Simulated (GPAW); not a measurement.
**Near-edge structure at the Ti K edge of BaTi2As2O (P4/mmm)**

Aim: the near-edge shape at the Ti K edge of BaTi2As2O (P4/mmm), and what the core hole does to it.

Main program and level: GPAW 26.7.0; X-ray absorption from dipole matrix elements to empty bands, plane-wave PAW LDA+U.

## 1. The structure

Symmetry: P4/mmm, No. 123, tetragonal system. Conventional cell: a = 4.065 Å, b = 4.065 Å, c = 7.367 Å, α = 90.00°, β = 90.00°, γ = 90.00°. Nearest to Ba lie 8 As at 3.44 Å and 2 O at 3.68 Å. Nearest to As lie 4 Ti at 2.71 Å and 4 O at 3.39 Å and 4 Ba at 3.44 Å. Ti has 2 O at 2.03 Å and 4 As at 2.71 Å nearest. Nearest to O lie 4 Ti at 2.03 Å and 8 As at 3.39 Å and 2 Ba at 3.68 Å. Farther neighbours and most contacts between anions are not listed.

As a file:

```xyz
6
Lattice="4.0650 0.0000 0.0000 0.0000 4.0650 0.0000 0.0000 0.0000 7.3674" Properties=species:S:1:pos:R:3 pbc="T T T"
Ba    2.0325    2.0325    3.6837
As    0.0000    0.0000    5.5771
As    0.0000    0.0000    1.7903
Ti    2.0325    0.0000    0.0000
Ti    0.0000    2.0325    0.0000
O     2.0325    2.0325    0.0000
```

## 2. The field without a hole

The ground state comes first: it tells whether the system has a gap, which decides how the excited electron is treated.

scf.py reads:

```python
import numpy as np
from ase import Atoms
from ase.parallel import parprint, paropen
from gpaw import GPAW, PW, FermiDirac, Mixer, MixerDif, setup_paths
from gpaw.test import gen
setup_paths.insert(0, '.')
gen('Ti', name='nch1s', xcname='LDA', corehole=(1, 0, 0), write_xml=True)
from gpaw.mpi import world
world.barrier()

atoms = Atoms('BaAs2Ti2O',
    cell=[[4.064971, 0, 0],
     [0, 4.064971, 0],
     [0, 0, 7.367393]],
    scaled_positions=[[0.5, 0.5, 0.5],
     [0, 0, 0.756995],
     [0, 0, 0.243005],
     [0.5, 0, 0],
     [0, 0.5, 0],
     [0.5, 0.5, 0]],
    pbc=True)
atoms.calc = calc = GPAW(legacy_gpaw=True, mode=PW(500), xc='LDA', setups={'Ti': ':d,3', 3: 'nch1s:d,3'},
    kpts={'size': (6, 6, 4), 'gamma': True}, occupations=FermiDirac(0.05),
    charge=0, mixer=Mixer(0.05, 8, 50), maxiter=150,
    convergence={'density': 0.0001}, txt='scf.txt')
energy = atoms.get_potential_energy() + calc.get_reference_energy()
ef = calc.get_fermi_level()
out = dict(energy=energy, fermi=ef, forces=atoms.get_forces().tolist())
parprint(f'all-electron energy {energy:.4f} eV, Fermi level {ef:.4f} eV')
ev = np.array([[calc.get_eigenvalues(k, s) for k in range(len(calc.get_ibz_k_points()))] for s in range(calc.get_number_of_spins())])
out['homo'], out['lumo'], out['counts'] = ev[ev < ef].max(), ev[ev > ef].min(), sorted(set((ev < ef).sum((0, 2)).tolist()))
out['filled'] = (ev[:, 0] < ef).sum(1).tolist()
import json
with paropen('out.json', 'w') as f:
    json.dump(out, f)
```

The run is started by

```bash
> OMP_NUM_THREADS=1 mpirun -n 4 gpaw python scf.py
```

Numbers of over 12 decimals in the logs are rounded to 6 here.

Log:

```text
Input parameters:
  convergence: {density: 0.0001}
  kpts: {gamma: True,
         size: (6, 6, 4)}
  maxiter: 150
  mixer: {backend: pulay,
          beta: 0.05,
          method: separate,
          nmaxold: 8,
          weight: 50}
  mode: {ecut: 500.0,
         name: pw}
  occupations: {fixmagmom: False,
                name: fermi-dirac,
                width: 0.05}
  setups: {3: nch1s:d,3,
           Ti: :d,3}

Initialize ...

[... PAW data sets ...]

Reference energy: -392323.395381  # eV

Spin-paired calculation

[... convergence settings ...]
Symmetries present (total): 8
  [... symmetry matrices ...]

144 k-points: 6 x 6 x 4 Monkhorst-Pack grid + [1/12,1/12,1/8]
48 k-points in the irreducible part of the Brillouin zone
       k-points in crystal coordinates                weights
   0:     0.00000000    0.00000000    0.00000000          1/144
   1:     0.00000000    0.00000000    0.25000000          2/144
   2:     0.00000000    0.00000000    0.50000000          1/144
   3:     0.00000000    0.16666667    0.00000000          2/144
   4:     0.00000000    0.16666667    0.25000000          4/144
   5:     0.00000000    0.16666667    0.50000000          2/144
   6:     0.00000000    0.33333333    0.00000000          2/144
   7:     0.00000000    0.33333333    0.25000000          4/144
   8:     0.00000000    0.33333333    0.50000000          2/144
   9:     0.00000000    0.50000000    0.00000000          1/144
          ...
  47:     0.50000000    0.50000000    0.50000000          1/144

Wave functions: Plane wave expansion
  Cutoff energy: 500.000 eV
  Number of coefficients (min, max): 3044, 3131
  Pulay-stress correction: 0.000000 eV/Ang^3 (de/decut=0.000000)
  Using FFTW library
  Wavefunction extrapolation:
    Improved wavefunction reuse through dual PAW basis

Occupation numbers: Fermi-Dirac:
  width: 0.0500  # eV

Eigensolver
   Davidson(niter=2)

Densities:
  Coarse grid: 21*21*40 grid
  Fine grid: 42*42*80 grid
  Total Charge: 0.000000

Density mixing:
  Method: separate
  Backend: pulay
  Linear mixing parameter: 0.05
  old densities: 8
  Width of damping distribution: 1.1
  Damping of long wavelength oscillations: 50

[... Hamiltonian set-up ...]
Number of atoms: 6
Number of atomic orbitals: 43
Number of bands in calculation: 34
Number of valence electrons: 50
Bands to converge: occupied

... initialized

Initializing position-dependent things.

Density initialized from atomic densities
Creating initial wave functions:
  34 bands from LCAO basis set

Positions:
   0 Ba     2.032485    2.032485    3.683696    ( 0.0000,  0.0000,  0.0000)
   1 As     0.000000    0.000000    5.577080    ( 0.0000,  0.0000,  0.0000)
   2 As     0.000000    0.000000    1.790313    ( 0.0000,  0.0000,  0.0000)
   3 Ti     2.032485    0.000000    0.000000    ( 0.0000,  0.0000,  0.0000)
   4 Ti     0.000000    2.032485    0.000000    ( 0.0000,  0.0000,  0.0000)
   5 O      2.032485    2.032485    0.000000    ( 0.0000,  0.0000,  0.0000)

Unit cell:
           periodic     x           y           z      points  spacing
  1. axis:    yes    4.064971    0.000000    0.000000    21     0.1936
  2. axis:    yes    0.000000    4.064971    0.000000    21     0.1936
  3. axis:    yes    0.000000    0.000000    7.367393    40     0.1842

  Lengths:   4.064971   4.064971   7.367393
  Angles:   90.000000  90.000000  90.000000

Effective grid spacing dv^(1/3) = 0.1904

iter:   1   -41.122112
iter:   2   -40.471709   -0.97  -1.09
iter:   3   -38.762824   -0.71  -1.14
iter:   4   -38.754211   -1.82  -1.41
iter:   5   -38.807238   -1.71  -1.43
iter:   6   -39.103224   -0.85  -1.49
iter:   7   -38.875211   -2.39  -1.65
iter:   8   -38.920331   -2.63  -1.79
iter:   9   -38.758713   -2.13  -1.76
iter:  10   -38.722647   -2.22  -2.07
iter:  11   -38.718172   -2.64  -2.39
iter:  12   -38.715540c  -3.00  -2.60
iter:  13   -38.716286c  -3.51  -3.28
iter:  14   -38.716090c  -4.31  -3.03
iter:  15   -38.715975c  -3.97  -3.15
iter:  16   -38.716008c  -4.70  -3.46
iter:  17   -38.716005c  -5.24  -3.68
iter:  18   -38.716006c  -5.49  -3.70
iter:  19   -38.715992c  -5.65  -3.80
iter:  20   -38.715999c  -5.89  -4.02c
iter:  21   -38.715987c  -6.01  -3.93
iter:  22   -38.715978c  -5.89  -4.18c
iter:  23   -38.715979c  -6.57  -4.68c
iter:  24   -38.715978c  -6.81  -4.81c
iter:  25   -38.715977c  -7.02  -4.84c
iter:  26   -38.715975c  -6.78  -4.91c
iter:  27   -38.715973c  -6.88  -4.96c
iter:  28   -38.715972c  -7.49c -5.22c

Converged after 28 iterations.

Dipole moment: (-0.000000, -0.000000, -0.000000) |e|*Ang

Energy contributions relative to reference atoms: (reference = -392323.395381)

Kinetic:        +36.022518
Potential:      -36.373300
External:        +0.000000
XC:             -38.347616
Entropy (-ST):   -0.024123
Local:           -0.005512
SIC:             +0.000000
--------------------------
Free energy:    -38.728034
Extrapolated:   -38.715972

Showing only first 2 kpts
 Kpt  Band  Eigenvalues  Occupancy
  0    23      7.32211    2.00000
  0    24      7.32212    2.00000
  0    25      7.85202    1.97694
  0    26      8.18086    0.21328

  1    23      7.17364    2.00000
  1    24      7.17364    2.00000
  1    25      8.01678    1.52120
  1    26      8.15174    0.35215

Fermi level: 8.07458

No gap
No difference between direct/indirect transitions

Forces in eV/Ang:
  0 Ba    0.00000    0.00000    0.00000
  1 As    0.00000    0.00000    0.22644
  2 As    0.00000    0.00000   -0.22644
  3 Ti    0.00000    0.00000    0.00000
  4 Ti   -0.00000    0.00000    0.00000
  5 O     0.00000    0.00000    0.00000
Scalar-relativistic atomic LDA calculation for Ti (Titanium, Z=22)
Core hole in 1s state (1s occupation: 2.0)
600 radial gridpoints.
|------------------------------------------------|
|------------------------------------------------|
[... the atom generator's iteration count ...]

Energy contributions:
-------------------------
Kinetic:     +858.169401
XC:           -40.035523
Potential:  -1669.760805
-------------------------
Total:       -851.626927

state      eigenvalue         ekin         rmax
-----------------------------------------------
1s^2.0 :  -178.412898   235.142209        0.046
2s^2.0 :   -19.674824    40.676506        0.270
2p^6.0 :   -16.315972    39.591103        0.219
3s^2.0 :    -2.287902     8.427789        0.869
3p^6.0 :    -1.425558     7.161594        0.900
3d^2.0 :    -0.164024     3.704740        0.977
4s^2.0 :    -0.168799     0.875365        2.882
4p^0.0 :    -0.056429     0.465286        3.811
-----------------------------------------------
(units: Bohr and Hartree)

Generating PAW setup
Kinetic energy of the core from tauc = 793.509929
Cutoffs:
rc(s)=2.400
rc(p)=2.000
rc(d)=2.000
rc(vbar)=1.800
rc(comp)=2.300
rc(nct)=2.400

Kinetic energy of the core states: 789.184048
Charge: 0.0
Core electrons: 10.0
Valence electrons: 12.0
Pseudo-core charge: 0.000001
Shape function alpha=1.890
Pseudo-electron charge 6.382666
state    eigenvalue         norm
--------------------------------
3s(2) :    -2.287902     0.302066
4s(2) :    -0.168799     0.990650
3p(6) :    -1.425558     0.436626
4p(0) :    -0.056429     0.981035
3d(2) :    -0.164024     0.588737
*d    :     0.835976
--------------------------------

Diagonalizing with gridspacing h=0.050

state   all-electron     PAW
-------------------------------
3s:      -2.287902    -2.288205
3p:      -1.425558    -1.426242
3d:      -0.164024    -0.164519
*f:                    0.065395
-------------------------------
all-electron energy -392362.1114 eV, Fermi level 8.0746 eV
```

Elapsed: 38 s, on 4 MPI ranks of Intel Xeon 6975P-C (Granite Rapids), shared host; peak memory 0.26 GiB.

The mesh shows no gap, so the system is treated as a metal and the core electron is put at the Fermi level (neutral cell).

## 3. Spectrum without a core hole, Ti atom 4

Without a hole the spectrum is the empty density of states of the right symmetry on the absorber, weighted by matrix elements. It needs only the small cell and serves as the baseline. The data set with a hole of occupation 0 only carries the core orbital.

The absorber has 2 O at 2.03 Å (linear, site symmetry mmm).

xas.py reads:

```python
import numpy as np
from ase import Atoms
from ase.parallel import parprint, paropen
from gpaw import GPAW, PW, FermiDirac, Mixer, MixerDif, setup_paths
from gpaw.test import gen
setup_paths.insert(0, '.')
gen('Ti', name='nch1s', xcname='LDA', corehole=(1, 0, 0), write_xml=True)
from gpaw.mpi import world
world.barrier()

atoms = Atoms('BaAs2Ti2O',
    cell=[[4.064971, 0, 0],
     [0, 4.064971, 0],
     [0, 0, 7.367393]],
    scaled_positions=[[0.5, 0.5, 0.5],
     [0, 0, 0.756995],
     [0, 0, 0.243005],
     [0.5, 0, 0],
     [0, 0.5, 0],
     [0.5, 0.5, 0]],
    pbc=True)
atoms.calc = calc = GPAW(legacy_gpaw=True, mode=PW(500), xc='LDA', setups={'Ti': ':d,3', 3: 'nch1s:d,3'},
    kpts={'size': (8, 8, 5), 'gamma': True}, occupations=FermiDirac(0.1),
    charge=0, mixer=Mixer(0.05, 8, 50), maxiter=150,
    convergence={'density': 0.0001}, txt='scf.txt')
energy = atoms.get_potential_energy() + calc.get_reference_energy()
ef = calc.get_fermi_level()
out = dict(energy=energy, fermi=ef, forces=atoms.get_forces().tolist())
parprint(f'all-electron energy {energy:.4f} eV, Fermi level {ef:.4f} eV')
ev = np.array([[calc.get_eigenvalues(k, s) for k in range(len(calc.get_ibz_k_points()))] for s in range(calc.get_number_of_spins())])
out['homo'], out['lumo'], out['counts'] = ev[ev < ef].max(), ev[ev > ef].min(), sorted(set((ev < ef).sum((0, 2)).tolist()))
out['filled'] = (ev[:, 0] < ef).sum(1).tolist()

from ase.units import Ha
from gpaw.xas import dipole_matrix_elements
nb = int(calc.get_number_of_electrons() / 2) + 85
top, nb = nb, nb + 8 + nb // 12
nscf = calc.fixed_density(kpts={'size': (4, 4, 3), 'gamma': True}, nbands=nb,
    convergence={'bands': top, 'eigenstates': 1e-5}, maxiter=60, txt='nscf.txt')
cell = atoms.cell.array
ops = [cell.T @ U.T @ np.linalg.inv(cell.T) for U in nscf.wfs.kd.symmetry.op_scc]
E = np.arange(-25, 34, 0.1)
fwhm = np.interp(E, [4, 25], [0.94, 3.5])
Y, X, zero, highest = 0, 0, 1e9, 1e9
for spin in range(nscf.get_number_of_spins()):
    wfs = nscf.wfs
    A = dipole_matrix_elements(wfs.setups[3])
    eps = np.zeros((wfs.kd.nibzkpts, nb))
    d = np.zeros((3, A.shape[1], wfs.kd.nibzkpts, nb), complex)
    for kpt in wfs.kpt_u:
        if kpt.s == spin and 3 in kpt.P_ani:
            eps[kpt.k] = kpt.eps_n * Ha
            d[:, :, kpt.k] = (kpt.weight * wfs.nspins / 2) ** 0.5 * np.inner(A, kpt.P_ani[3])
    world.sum(eps)
    world.sum(d)
    T = np.einsum('amkn,bmkn->abkn', d, d.conj()).real
    T = sum(np.einsum('ai,ijkn,bj->abkn', R, T, R) for R in ops) / len(ops)
    empty = eps > ef
    zero, highest = min(zero, eps[empty].min()), min(highest, eps[:, top - 1].min())
    lines = [(eps, T, empty)] if spin == 0 else lines + [(eps, T, empty)]
for eps, T, empty in lines:
    f = np.einsum('aakn->akn', T).reshape(3, -1)
    x = eps.ravel() - zero
    w = np.interp(x, E, fwhm) / 2.35482
    g = np.exp(-0.5 * ((E[:, None] - x) / w) ** 2) / (w * (2 * np.pi) ** 0.5)
    Y = Y + (f * empty.ravel()) @ g.T
    X = X + (f * ~empty.ravel()) @ g.T
out.update(E=E.round(2).tolist(), xas=Y.tolist(), xes=X.tolist(), zero=zero, valid=highest - zero, nk=len(eps), nb=nb)
for i in range(0, len(E), 10):
    parprint(f'{E[i]:7.2f}', *(f'{v:10.3e}' for v in Y[:, i]))
import json
with paropen('out.json', 'w') as f:
    json.dump(out, f)
```

The run is started by

```bash
> OMP_NUM_THREADS=1 mpirun -n 4 gpaw python xas.py
```

Log:

```text
Input parameters:
  convergence: {density: 0.0001}
  kpts: {gamma: True,
         size: (8, 8, 5)}
  maxiter: 150
  mixer: {backend: pulay,
          beta: 0.05,
          method: separate,
          nmaxold: 8,
          weight: 50}
  mode: {ecut: 500.0,
         name: pw}
  occupations: {fixmagmom: False,
                name: fermi-dirac,
                width: 0.1}
  setups: {3: nch1s:d,3,
           Ti: :d,3}

[...]
*d    :     0.835976
--------------------------------

Diagonalizing with gridspacing h=0.050

state   all-electron     PAW
-------------------------------
3s:      -2.287902    -2.288205
3p:      -1.425558    -1.426242
3d:      -0.164024    -0.164519
*f:                    0.065395
-------------------------------
all-electron energy -392362.1214 eV, Fermi level 8.0766 eV
[...]
32.00  5.091e-07  4.987e-07  4.590e-07
  33.00  5.064e-07  4.890e-07  4.571e-07
[key lines of the parts left out:]
Converged after 29 iterations.
Dipole moment: (-0.000000, -0.000000, -0.000000) |e|*Ang
Free energy:    -38.775816
Fermi level: 8.07658
```

Wall time 77 s (4 MPI ranks); peak memory 0.37 GiB; 5.1 min of CPU time.

The Ti K spectrum, Ti atom 4, no core hole (energy from the lowest empty level; intensity scaled to a mean of 1 over the first 20 eV; polarised curves are means over the symmetry-equivalent atoms):

| E (eV) | isotropic | ε ⊥ c | ε ∥ c |
| --- | --- | --- | --- |
| -2.0 | 0.00 | 0.00 | 0.00 |
| -1.4 | 0.00 | 0.00 | 0.00 |
| -0.8 | 0.01 | 0.01 | 0.00 |
| -0.2 | 0.08 | 0.10 | 0.04 |
| 0.4 | 0.15 | 0.20 | 0.06 |
| 1.0 | 0.22 | 0.26 | 0.14 |
| 1.6 | 0.19 | 0.18 | 0.21 |
| 2.2 | 0.25 | 0.23 | 0.28 |
| 2.8 | 0.26 | 0.22 | 0.35 |
| 3.4 | 0.37 | 0.24 | 0.63 |
| 4.0 | 0.50 | 0.34 | 0.81 |
| 4.6 | 0.71 | 0.53 | 1.08 |
| 5.2 | 0.65 | 0.48 | 0.98 |
| 5.8 | 0.47 | 0.38 | 0.63 |
| 6.4 | 0.58 | 0.50 | 0.74 |
| 7.0 | 0.90 | 0.68 | 1.34 |
| 7.6 | 1.24 | 0.93 | 1.86 |
| 8.2 | 1.42 | 1.13 | 2.00 |
| 8.8 | 1.40 | 1.20 | 1.78 |
| 9.4 | 1.33 | 1.16 | 1.67 |
| 10.0 | 1.27 | 1.09 | 1.63 |
| 10.6 | 1.24 | 1.11 | 1.52 |
| 11.2 | 1.36 | 1.28 | 1.51 |
| 11.8 | 1.45 | 1.41 | 1.53 |
| 12.4 | 1.42 | 1.41 | 1.45 |
| 13.0 | 1.33 | 1.34 | 1.31 |
| 13.6 | 1.28 | 1.33 | 1.17 |
| 14.2 | 1.29 | 1.39 | 1.09 |
| 14.8 | 1.33 | 1.45 | 1.08 |
| 15.4 | 1.33 | 1.44 | 1.11 |
| 16.0 | 1.31 | 1.39 | 1.15 |
| 16.6 | 1.30 | 1.37 | 1.17 |
| 17.2 | 1.28 | 1.35 | 1.15 |
| 17.8 | 1.27 | 1.35 | 1.11 |
| 18.4 | 1.29 | 1.38 | 1.10 |
| 19.0 | 1.32 | 1.43 | 1.10 |
| 19.6 | 1.34 | 1.46 | 1.10 |
| 20.2 | 1.31 | 1.43 | 1.08 |
| 20.8 | 1.24 | 1.35 | 1.03 |
| 21.4 | 1.18 | 1.28 | 1.00 |
| 22.0 | 1.15 | 1.23 | 0.98 |
| 22.6 | 1.13 | 1.21 | 0.97 |
| 23.2 | 1.11 | 1.18 | 0.98 |
| 23.8 | 1.08 | 1.12 | 0.99 |
| 24.4 | 1.04 | 1.06 | 1.00 |
| 25.0 | 1.01 | 1.02 | 1.01 |
| 25.6 | 1.01 | 1.01 | 1.01 |
| 26.2 | 1.02 | 1.04 | 1.00 |
| 26.8 | 1.05 | 1.08 | 1.00 |
| 27.4 | 1.07 | 1.11 | 1.00 |
| 28.0 | 1.09 | 1.14 | 1.00 |
| 28.6 | 1.10 | 1.15 | 1.00 |
| 29.2 | 1.09 | 1.14 | 1.00 |
| 29.8 | 1.07 | 1.12 | 0.98 |
| 30.4 | 1.04 | 1.08 | 0.96 |
| 31.0 | 1.02 | 1.06 | 0.94 |
| 31.6 | 1.01 | 1.04 | 0.94 |

Main maxima below 30 eV (height): 1.0 eV (0.22), 4.8 eV (0.74), 8.4 eV (1.43), 11.9 eV (1.46), 15.1 eV (1.33), 19.5 eV (1.34) and 28.6 eV (1.10). A K edge sees empty p states. The weak features of the first eV are p character mixed into the empty d bands; the main 4p edge lies above them.

The same matrix elements for filled bands give the Ti K emission of Ti atom 4 (ground-state approximation; energy from the lowest empty level, largest value 1):

| E (eV) | emission |
| --- | --- |
| -24.00 | 0.00 |
| -23.25 | 0.00 |
| -22.50 | 0.00 |
| -21.75 | 0.00 |
| -21.00 | 0.00 |
| -20.25 | 0.22 |
| -19.50 | 0.66 |
| -18.75 | 0.15 |
| -18.00 | 0.00 |
| -17.25 | 0.00 |
| -16.50 | 0.00 |
| -15.75 | 0.00 |
| -15.00 | 0.00 |
| -14.25 | 0.01 |
| -13.50 | 0.01 |
| -12.75 | 0.00 |
| -12.00 | 0.00 |
| -11.25 | 0.13 |
| -10.50 | 0.38 |
| -9.75 | 0.10 |
| -9.00 | 0.00 |
| -8.25 | 0.00 |
| -7.50 | 0.10 |
| -6.75 | 0.66 |
| -6.00 | 0.95 |
| -5.25 | 0.58 |
| -4.50 | 0.09 |
| -3.75 | 0.30 |
| -3.00 | 0.62 |
| -2.25 | 0.60 |
| -1.50 | 0.35 |
| -0.75 | 0.17 |
| 0.00 | 0.06 |
| 0.75 | 0.00 |
| 1.50 | 0.00 |
| 2.25 | 0.00 |
| 3.00 | 0.00 |

Emission maxima: -19.6 eV (0.68), -10.6 eV (0.38), -5.8 eV (1.00) and -2.8 eV (0.67).

## 4. Reference energy of the supercell

The photon energy needs a difference of total energies, so the cell and mesh of the coming hole run are first run without a hole.

Edit scf.py of step 2 so:

```diff
@@ -10,15 +10,33 @@
 
-atoms = Atoms('BaAs2Ti2O',
-    cell=[[4.064971, 0, 0],
-     [0, 4.064971, 0],
-     [0, 0, 7.367393]],
-    scaled_positions=[[0.5, 0.5, 0.5],
-     [0, 0, 0.756995],
-     [0, 0, 0.243005],
-     [0.5, 0, 0],
-     [0, 0.5, 0],
-     [0.5, 0.5, 0]],
+atoms = Atoms('Ba4As8Ti8O4',
+    cell=[[0, 8.129942, 0],
+     [-8.129942, 0, 0],
+     [4.064971, 4.064971, 7.367393]],
+    scaled_positions=[[0, 0, 0.5],
+     [0, 0.5, 0.5],
+     [0.5, 0, 0.5],
+     [0.5, 0.5, 0.5],
+     [0.6215025, 0.3784975, 0.756995],
+     [0.6215025, 0.8784975, 0.756995],
+     [0.1215025, 0.3784975, 0.756995],
+     [0.1215025, 0.8784975, 0.756995],
+     [0.8784975, 0.1215025, 0.243005],
+     [0.8784975, 0.6215025, 0.243005],
+     [0.3784975, 0.1215025, 0.243005],
+     [0.3784975, 0.6215025, 0.243005],
+     [0, 0.75, 0],
+     [0, 0.25, 0],
+     [0.5, 0.75, 0],
+     [0.5, 0.25, 0],
+     [0.25, 0, 0],
+     [0.25, 0.5, 0],
+     [0.75, 0, 0],
+     [0.75, 0.5, 0],
+     [0.25, 0.75, 0],
+     [0.25, 0.25, 0],
+     [0.75, 0.75, 0],
+     [0.75, 0.25, 0]],
     pbc=True)
-atoms.calc = calc = GPAW(legacy_gpaw=True, mode=PW(500), xc='LDA', setups={'Ti': ':d,3', 3: 'nch1s:d,3'},
-    kpts={'size': (6, 6, 4), 'gamma': True}, occupations=FermiDirac(0.05),
+atoms.calc = calc = GPAW(legacy_gpaw=True, mode=PW(500), xc='LDA', setups={'Ti': ':d,3', 12: 'nch1s:d,3'},
+    kpts={'size': (3, 3, 3), 'gamma': True}, occupations=FermiDirac(0.1),
     charge=0, mixer=Mixer(0.05, 8, 50), maxiter=150,
```

The run is started by

```bash
> OMP_NUM_THREADS=1 mpirun -n 4 gpaw python scf.py
```

Log:

```text
Input parameters:
  convergence: {density: 0.0001}
  kpts: {gamma: True,
         size: (3, 3, 3)}
  maxiter: 150
  mixer: {backend: pulay,
          beta: 0.05,
          method: separate,
          nmaxold: 8,
          weight: 50}
  mode: {ecut: 500.0,
         name: pw}
  occupations: {fixmagmom: False,
                name: fermi-dirac,
                width: 0.1}
  setups: {12: nch1s:d,3,
           Ti: :d,3}

[...]
<dir> UserWarning: Initial realspace grid (42,42,49) inconsistent with symmetries.
  warnings.warn(
<dir> UserWarning: Using symmetrized grid: (49,49,49).

  warnings.warn('Using symmetrized grid: ({},{},{}).\n'.format(*N_c))
<dir> UserWarning: Initial realspace grid (42,42,49) inconsistent with symmetries.
  warnings.warn(
<dir> UserWarning: Using symmetrized grid: (49,49,49).

  warnings.warn('Using symmetrized grid: ({},{},{}).\n'.format(*N_c))
all-electron energy -1569448.4389 eV, Fermi level 8.0655 eV
[key lines of the parts left out:]
Converged after 36 iterations.
Dipole moment: (0.000000, -0.000000, -0.000000) |e|*Ang
Free energy:   -155.063918
Fermi level: 8.06547
```

Elapsed: 3.5 min, on 4 MPI ranks; peak memory 0.62 GiB.

Reference energy: -1569448.439 eV with the cores included.

(Part 1 of 3 ends here.)

[Banner, clock and machine lines of the logs are left out without a mark of their own.]

[Logs are printed without paths, hosts, clocks, repeated set-up lines and the standing remarks that a program may print on its own settings, such as how far it seeks lower states.]

[Hosts, paths, dates, database ids (printed as entryN), source tags and the programs' standing remarks are cut or masked in the printed files.]

[Lists of maxima count a maximum above −3 eV only where it reaches 4 % of the highest in the window and stands out from its surroundings by 2 % of it (1.5 % where it reaches 55 %); shoulders and weaker maxima are passed over, and of the rest the first, up to two pre-edge ones and the few strongest are named.]
